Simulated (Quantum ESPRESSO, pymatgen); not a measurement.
# How much do settings move the PBE cell of SrTiO3?, part 2 of 2

A determination of SrTiO3 (doi:10.1007/s002690000103, 2000; from the Crystallography Open Database) has the symmetry Pm-3m by its coordinates and, in the standard setting, a = 3.9053 Å; the temperature isn't stated. Of 2 other database entries left by a screen for date, conditions and known doubts (one for each paper, copies merged, outliers from papers on other subjects dropped), 2 agree within 0.3 % on the edges; their volumes differ by -0.5 to 0.0 %. An edge of 3.905 Å at 300 K is reported in pmc:4588568. The database also has entries of this formula in I4/mcm, which weren't examined. The runs start from another database entry of the same phase, one of these (a = 3.8990 Å). The calculations give a static lattice, without the thermal and zero-point expansion that the measured cell holds, so a cell somewhat smaller than measured can be the better one. Before PBE is judged against this, how far do numerical settings move its result?

Plane-wave DFT relaxations.

So far. Step 3 (PBE, k-mesh 4×4×4): PBE, k-mesh 4×4×4: volume error +2.5 %, against +2.5 % for PBE; the edges move by 0.01 % at most. Step 4 (PBE, cutoff 735 eV): PBE, cutoff 735 eV: volume error +2.4 %, against +2.5 % for PBE; the edges move by 0.02 % at most.

### Step 5. PBE, k-mesh 5×5×5

Level of this step: DFT, PBE, plane waves, GBRV 1.5 ultrasoft potentials, scalar-relativistic, no spin, cell and ions relaxed at zero pressure, no thermal or zero-point expansion (Quantum ESPRESSO).

This run takes the base input with another k-mesh, to see whether the cell has converged in Brillouin-zone sampling.

pw.in reads:

```
&control
  calculation = 'vc-relax'
  pseudo_dir = './'
  outdir = './tmp'
  disk_io = 'none'
  tstress = .true.
  tprnfor = .true.
  forc_conv_thr = 3.89e-04
  etot_conv_thr = 1.0e-4
  nstep = 60
/
&system
  ibrav = 0
  nat = 5
  ntyp = 3
  ecutwfc = 40
  ecutrho = 240
  occupations = 'smearing'
  smearing = 'fd'
  degauss = 0.00367
/
&electrons
  conv_thr = 2.5e-08
  mixing_beta = 0.4
  electron_maxstep = 120
/
&ions
/
&cell
  press_conv_thr = 0.15
/
ATOMIC_SPECIES
  Sr 87.620 sr_pbe_v1.uspp.F.UPF
  Ti 47.867 ti_pbe_v1.4.uspp.F.UPF
  O 15.999 o_pbe_v1.2.uspp.F.UPF
CELL_PARAMETERS angstrom
  3.89900000 0.00000000 0.00000000
  0.00000000 3.89900000 0.00000000
  0.00000000 0.00000000 3.89900000
ATOMIC_POSITIONS crystal
  Sr 0.50000000 0.50000000 0.50000000
  Ti 0.00000000 0.00000000 0.00000000
  O 0.50000000 0.00000000 0.00000000
  O 0.00000000 0.50000000 0.00000000
  O 0.00000000 0.00000000 0.50000000
K_POINTS automatic
  5 5 5 0 0 0
```

Run with:

```bash
> OMP_NUM_THREADS=1 mpirun -n 4 pw.x -nk 4 -in pw.in > pw.x.log
```

Log:

```text
[banner, memory and clock lines left out]
Program PWSCF v.7.5 starts

          URL

     Message from routine setup:
     using ibrav=0 with symmetry is DISCOURAGED, use correct ibrav instead

     G-vector sticks info

     bravais-lattice index     =            0
     lattice parameter (alat)  =       7.3680  a.u.
     unit-cell volume          =     399.9966 (a.u.)^3
     number of atoms/cell      =            5
[...]
Computing stress (Cartesian axis) and pressure

     negative rho (up, down):  6.753E-02 0.000E+00
          total   stress  (Ry/bohr**3)                   (kbar)     P=        0.49
[...]
0.00000000   0.00000335   0.00000000            0.00        0.49        0.00
   0.00000000   0.00000000   0.00000335            0.00        0.00        0.49

     Message from routine punch:
     Nothing written, as per user request (disk_io='none')

     [... timings left out ...]
[key lines of the parts left out:]
!    total energy              =    -287.01359263 Ry
the Fermi energy is    10.5930 ev
convergence has been achieved in  12 iterations
```

The job ended after 14 s (4 MPI ranks of Arm Neoverse V1, shared host; peak memory 0.34 GiB).

Conventional cell: a = 3.9379 Å (+0.83 %); volume 12.213 Å³ an atom.

PBE, k-mesh 5×5×5: volume error +2.5 %, against +2.5 % for PBE; the edges move by 0.00 % at most.

### Step 6. PBE, k-mesh 9×9×9

This run takes the base input with another k-mesh, to see whether the cell has converged in Brillouin-zone sampling.

pw.in: that of step 5 with these lines changed.

```diff
@@ -46,2 +46,2 @@
 K_POINTS automatic
-  5 5 5 0 0 0
+  9 9 9 0 0 0
```

Log:

```text
[banner, memory and clock lines left out]
Program PWSCF v.7.5 starts

          URL

     Message from routine setup:
     using ibrav=0 with symmetry is DISCOURAGED, use correct ibrav instead

     G-vector sticks info

     bravais-lattice index     =            0
     lattice parameter (alat)  =       7.3680  a.u.
     unit-cell volume          =     399.9966 (a.u.)^3
     number of atoms/cell      =            5
[...]
Computing stress (Cartesian axis) and pressure

     negative rho (up, down):  6.753E-02 0.000E+00
          total   stress  (Ry/bohr**3)                   (kbar)     P=        0.44
[...]
0.00000000   0.00000297   0.00000000            0.00        0.44        0.00
   0.00000000   0.00000000   0.00000297            0.00        0.00        0.44

     Message from routine punch:
     Nothing written, as per user request (disk_io='none')

     [... timings left out ...]
[key lines of the parts left out:]
!    total energy              =    -287.01383443 Ry
the Fermi energy is    10.6467 ev
convergence has been achieved in  13 iterations
```

Elapsed: 29 s, on 4 MPI ranks; peak memory 0.35 GiB.

Conventional cell: a = 3.9378 Å (+0.83 %); volume 12.212 Å³ an atom.

PBE, k-mesh 9×9×9: volume error +2.5 %, against +2.5 % for PBE; the edges move by 0.00 % at most.

### Step 7. PBE (QE, PseudoDojo)

Quantum ESPRESSO runs PBE again with another set of potentials, PseudoDojo 0.4.1 norm-conserving, and a cutoff of 1143 eV that wasn't tested.

pw.in: that of step 6 with these lines changed.

```diff
@@ -15,4 +15,4 @@
   ntyp = 3
-  ecutwfc = 40
-  ecutrho = 240
+  ecutwfc = 84
+  ecutrho = 336
   occupations = 'smearing'
@@ -32,5 +32,5 @@
 ATOMIC_SPECIES
-  Sr 87.620 sr_pbe_v1.uspp.F.UPF
-  Ti 47.867 ti_pbe_v1.4.uspp.F.UPF
-  O 15.999 o_pbe_v1.2.uspp.F.UPF
+  Sr 87.620 Sr.upf
+  Ti 47.867 Ti.upf
+  O 15.999 O.upf
 CELL_PARAMETERS angstrom
@@ -46,2 +46,2 @@
 K_POINTS automatic
-  9 9 9 0 0 0
+  7 7 7 0 0 0
```

Log:

```text
[banner, memory and clock lines left out]
Program PWSCF v.7.5 starts

          URL

     Message from routine setup:
     using ibrav=0 with symmetry is DISCOURAGED, use correct ibrav instead

     G-vector sticks info

     bravais-lattice index     =            0
     lattice parameter (alat)  =       7.3680  a.u.
     unit-cell volume          =     399.9966 (a.u.)^3
     number of atoms/cell      =            5
[...]
Total force =     0.000000     Total SCF correction =     0.000000

     Computing stress (Cartesian axis) and pressure

          total   stress  (Ry/bohr**3)                   (kbar)     P=        0.37
[...]
0.00000000   0.00000253   0.00000000            0.00        0.37        0.00
   0.00000000   0.00000000   0.00000253            0.00        0.00        0.37

     Message from routine punch:
     Nothing written, as per user request (disk_io='none')

     [... timings left out ...]
[key lines of the parts left out:]
!    total energy              =    -287.08365253 Ry
the Fermi energy is    10.6858 ev
convergence has been achieved in  17 iterations
```

Wall time 49 s (4 MPI ranks); peak memory 0.35 GiB.

Conventional cell: a = 3.9327 Å (+0.70 %); volume 12.165 Å³ an atom.

PBE (QE, PseudoDojo): volume error +2.1 %, against +2.5 % for PBE; the edges move by 0.13 % at most.

### Step 8. Side by side

```csv
run,Δa (%),ΔV (%),wall time
PBE,+0.83,+2.5,19 s
"PBE, k-mesh 4×4×4",+0.84,+2.5,14 s
"PBE, cutoff 735 eV",+0.81,+2.4,32 s
"PBE, k-mesh 5×5×5",+0.83,+2.5,14 s
"PBE, k-mesh 9×9×9",+0.83,+2.5,29 s
"PBE (QE, PseudoDojo)",+0.70,+2.1,49 s
```

Quantum ESPRESSO times are on 4 MPI ranks of Arm Neoverse V1, shared host.

### Step 9. Outcome

* measured volume: 11.912 Å³ an atom
* PBE, base settings: 12.212 Å³ an atom (+2.5 %)
* range over the runs of the table: +2.1 to +2.5 %

Among the runs of the table, settings and potentials move the PBE volume by 0.4 points at most (PBE (QE, PseudoDojo)) and single edges by 0.13 %, against a volume error of +2.5 % in the base run. A denser mesh and a higher cutoff move no edge by more than 0.03 %. With other potentials the volume differs by -0.4 points (PBE (QE, PseudoDojo)); their own cutoffs and meshes weren't tested, so this compares set-ups and not programs. Thermal and zero-point motion add to the measured volume, from a few tenths of a percent in stiff or open networks to a few percent in soft salts, soft metals and crystals of the lightest elements. A static lattice lacks it, so the fair target lies below the measured volume, by an amount that wasn't calculated. The other entries differ from the reference by up to 0.5 % in volume. Entries of lower symmetry may be the phase that is stable on cooling, which a static calculation would prefer. The series held 10 more runs that this account leaves out, of which 2 used unsound settings on purpose. Their results may lie outside the ranges given here.

[Logs are printed without paths, hosts, clocks, repeated set-up lines and the standing remarks that a program may print on its own settings, such as how far it seeks lower states.]

[Hosts, paths, dates, database ids (printed as entryN), source tags and the programs' standing remarks are cut or masked in the printed files.]

[Quantum ESPRESSO's closing line is left out.]
